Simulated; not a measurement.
# How CsPbCl3 absorbs and reflects light, part 2 of 2

Wanted: where CsPbCl3 starts to absorb, how strongly, and its refractive index.

DFT, PBE, plane-wave PAW, default files, scalar-relativistic, independent-particle optical response without local fields.

So far, electronic dielectric constant ε∞, mean over x, y and z (by symmetry where fewer were run): step 3 (spectrum) 4.30.

## Step 4: Static response with local fields

A static field by perturbation theory: the induced potential is included, and the Born charges come with it.

This step: DFT, PBE, plane-wave PAW, default files, scalar-relativistic, static field response by perturbation theory with local fields.

Input file input.yaml:

```yaml
crystal:
  lattice:
    - [5.605, 0.0, 0.0]
    - [0.0, 5.605, 0.0]
    - [0.0, 0.0, 5.605]
  atoms:
    - { symbol: Pb, position: [0.5, 0.5, 0.5] }
    - { symbol: Cs, position: [0.0, 0.0, 0.0] }
    - { symbol: Cl, position: [0.5, 0.0, 0.5] }
    - { symbol: Cl, position: [0.0, 0.5, 0.5] }
    - { symbol: Cl, position: [0.5, 0.5, 0.0] }
kpoints:
  mp_grid: { grid: [4, 4, 4] }
scf:
  occupations: { method: fixed }
hamiltonian:
  xc: pbe
  pseudopotentials: { kind: paw }
dielectric: {}
```

The run is started by

```sh
> dft run input.yaml --threads 4 --pin off --max-ram 8192MiB --backend cpu --events-out ev --progress --plain --runs-dir out
```

Numbers of over 12 decimals in the logs are rounded to 6 here.

Output:

```text
[...]
Crystal: 5 atoms, lattice volume = 176.087 Å³
Basis set: ecut = 420 eV, 3407 PW (Γ), exchange–correlation on 80×80×80 points (8 copies of the dense FFT grid, shifted against one another)
Bands: 27, of which v1, the nominal top of the filled ones, is band 22 counted from 1 (21 counted from 0)
Symmetry: 48 space group operations
k-points: 18 of 64 (irreducible under 8 space group operations, time reversal used)
[...]
SCF iter   1: F=—  HF=-20823.255728 eV  |F-HF|=—  |Δ(HF+E_count)|=         —  Δρ=4.96e-4  dr2=5.53e-4  ethr=1.77e-3  ⟨swp⟩=4.9  Hψ=2018  notcnv=0  defer=45
[...]
SCF iter   7: F=-20823.254568 eV  HF=-20823.254568 eV  |F-HF|=2.18e-11  |Δ(HF+E_count)|=   1.27e-9  Δρ=2.15e-7  dr2=9.89e-11  ethr=1.00e-12  ⟨swp⟩=11.9  Hψ=2421  notcnv=0
SCF 1 converged in 7 iterations: F = -20823.254568 eV  dr2 = 9.89e-11
[...]
DFPT response loops at Γ: preconditioner auto → Resta (q_TF=auto, 2.165 Å⁻¹)  ε∞=5.6 (no band partly filled); β = 1.00, the filter's whole step (`scf.mixing.beta` (0.50) is not read by the response loops at its default; to damp them type it under 1.00, their step now; it binds the ground state too); Broyden in place of MSR1
── the response to a field inside a basis, on 10×10×10 k-points: an SCF that follows is theirs, and a resumed run solves both again ──
Bands: 23, of which v1, the nominal top of the filled ones, is band 22 counted from 1 (21 counted from 0)
k-points: 35 of 1000
[...]
Eigensolver: Dense (35 Hₖ)
SCF iter   1: F=—  HF=-20823.265947 eV  |F-HF|=—  |Δ(HF+E_count)|=         —  Δρ=3.77e-4  dr2=2.34e-4  ethr=1.00e-1
[...]
SCF iter   5: F=-20823.265895 eV  HF=-20823.265895 eV  |F-HF|=1.03e-9  |Δ(HF+E_count)|=   7.28e-9  Δρ=1.74e-6  dr2=9.90e-9  ethr=3.25e-10
SCF 1 converged in 5 iterations: F = -20823.265895 eV  dr2 = 9.90e-9
[...]
WARN: field response: inside a basis, on 10×10×10 points, no mesh in reach settles it: take ε∞, Z* and everything formed from them with what they may err, as stated (eps_inf_uncertainty, zstar_uncertainty_e), and compare with field_mesh: kpoints on a denser kpoints.mp_grid
SCF converged after 7 iterations
Free energy (F): -20823.254568 eV
[...]
Internal energy: -20823.254568 eV  (E = F + TS)
E sigma→0 (E₀):  -20823.254568 eV
Fermi energy:    4.122134 eV
[...]
--- Band table (eV; the first three rows and the last of 18) ---
  k-point 0: bands = [... 18 lower, 1.4707, 1.5782, 1.5782, 1.5782, 7.4573, 8.3925, 8.3925, 9.3016, ... 1 higher]
  k-point 1: bands = [... 18 lower, 1.4216, 1.5233, 1.5233, 1.6771, 7.9621, 8.7425, 8.7969, 8.9438, ... 1 higher]
  k-point 2: bands = [... 18 lower, 1.3729, 1.4678, 1.4678, 2.4264, 7.1389, 8.7951, 9.3023, 9.4428, ... 1 higher]
  k-point 17: bands = [... 18 lower, 1.8981, 1.8981, 1.8981, 4.1221, 6.0485, 6.0485, 6.0485, 9.2141, ... 1 higher]
--- Dielectric response (ions clamped): 3 representative field directions + reference, inside a basis on a mesh of 1000 k-points (Σ response iterations 12) ---
  ε∞ (high-frequency dielectric tensor):
        3.935175     0.000000    -0.000000
        0.000000     3.935175     0.000000
       -0.000000     0.000000     3.935175
  Born effective charges Z* (e; rows j = field, columns β = displacement):
    site 0:
         3.92493    0.00000    0.00000
        -0.00000    3.92493    0.00000
        -0.00000    0.00000    3.92493
    site 1:
         1.31891    0.00000    0.00000
        -0.00000    1.31891    0.00000
         0.00000    0.00000    1.31891
    site 2:
        -0.72797   -0.00000    0.00000
        -0.00000   -3.78790    0.00000
         0.00000    0.00000   -0.72797
    site 3:
        -3.78790    0.00000   -0.00000
         0.00000   -0.72797    0.00000
         0.00000    0.00000   -0.72797
    site 4:
        -0.72797   -0.00000    0.00000
         0.00000   -0.72797    0.00000
         0.00000    0.00000   -3.78790
  Z* charge neutrality: 2.157e-3 e pre-enforcement
  solved inside a basis spanned on kpoints, on 10×10×10 k-points, which do not settle them: ε∞ is read to err by 3.4e-2, Z* by 4.5e-2 e (field_mesh: kpoints solves on kpoints); Z* is corrected for what the basis lacks
```

Elapsed: 27 s, on 4 threads of Arm Neoverse V1, shared host; peak memory 0.84 GiB; 1.7 min of CPU time.

Numbers from this step:

* electronic dielectric constant ε∞, mean over x, y and z (by symmetry where fewer were run): 3.935

ε∞ with local fields:

```
3.94 0.00 0.00
0.00 3.94 0.00
0.00 0.00 3.94
```

Diagonal elements. Born, by row:

```csv
atom,Z*xx (e),Z*yy (e),Z*zz (e)
Pb1,3.925,3.925,3.925
Cs2,1.319,1.319,1.319
Cl3,-0.728,-3.788,-0.728
Cl4,-3.788,-0.728,-0.728
Cl5,-0.728,-0.728,-3.788
```

Mean Born charges are Pb +3.92, Cs +1.32 and Cl -1.75, against formal valences of +2, +1 and -1. That of Pb exceeds its valence by 96 %, the mark of charge moving along hybridised bonds as the atoms shift.

## Step 5: Outcome

* gap on the path: 1.93 eV
* least direct gap on the path: 1.93 eV
* electronic dielectric constant ε∞, mean over x, y and z (by symmetry where fewer were run) (independent particles): 4.30
* absorption onset, first axis (α over 10⁴ cm⁻¹, or the direct gap if that lies higher): 1.95 eV
* main peak of Im epsilon, first axis: 7.99 eV
* photocurrent from vertical transitions in a film 500 nm thick on a perfect mirror (two passes), AM1.5G, no front reflection, all carriers collected: 15.2 mA/cm²
* electronic dielectric constant ε∞, mean over x, y and z (by symmetry where fewer were run) (static response with local fields): 3.94

**Reading.** At this level (PBE, independent particles) CsPbCl3 has ε∞ = 4.30 (3.94 with local fields) and n = 2.10 at 1550 nm; absorption sets in near 2.0 eV, and Im ε peaks at 8.0 eV. The gap on the path is direct, 1.93 eV. The absorption coefficient passes 10⁴ cm⁻¹ at 1.95 eV, inside the visible range. Distinct maxima of Im ε, read by a parabola through the highest points, lie at 5.28 eV (3.6), 7.99 eV (3.9), 10.93 eV (3.7) and 14.40 eV (3.8). The f-sum over the summed bands holds 37.5 of the cell's 44 electrons outside the frozen cores. Up to 20 eV the strength has a mean oscillator energy of 8.3 eV, close to the main peak. A film 1 µm thick would pass 5 % of daylight and look red, dark in transmission (x = 0.637, y = 0.357). A larger true gap would move the edge to shorter wavelengths and change the colour. With local fields and the functional's kernel the static response is 3.94 against 4.30 for independent particles (-8 %). In the base spectrum excitons and phonon-assisted transitions are missing, and so are local fields; PBE gaps are as a rule too small, which pulls the onset down and ε∞ up, while the missing spin-orbit coupling works the other way with such heavy atoms. In the base run ε includes the program's bounded estimate of what the bands above those summed add. Spin-orbit coupling is left out although heavy atoms are present.

[Logs are printed without paths, hosts, clocks, repeated set-up lines and the standing remarks that a program may print on its own settings, such as how far it seeks lower states.]

[Hosts, paths, dates, database ids (printed as entryN), source tags and the programs' standing remarks are cut or masked in the printed files.]
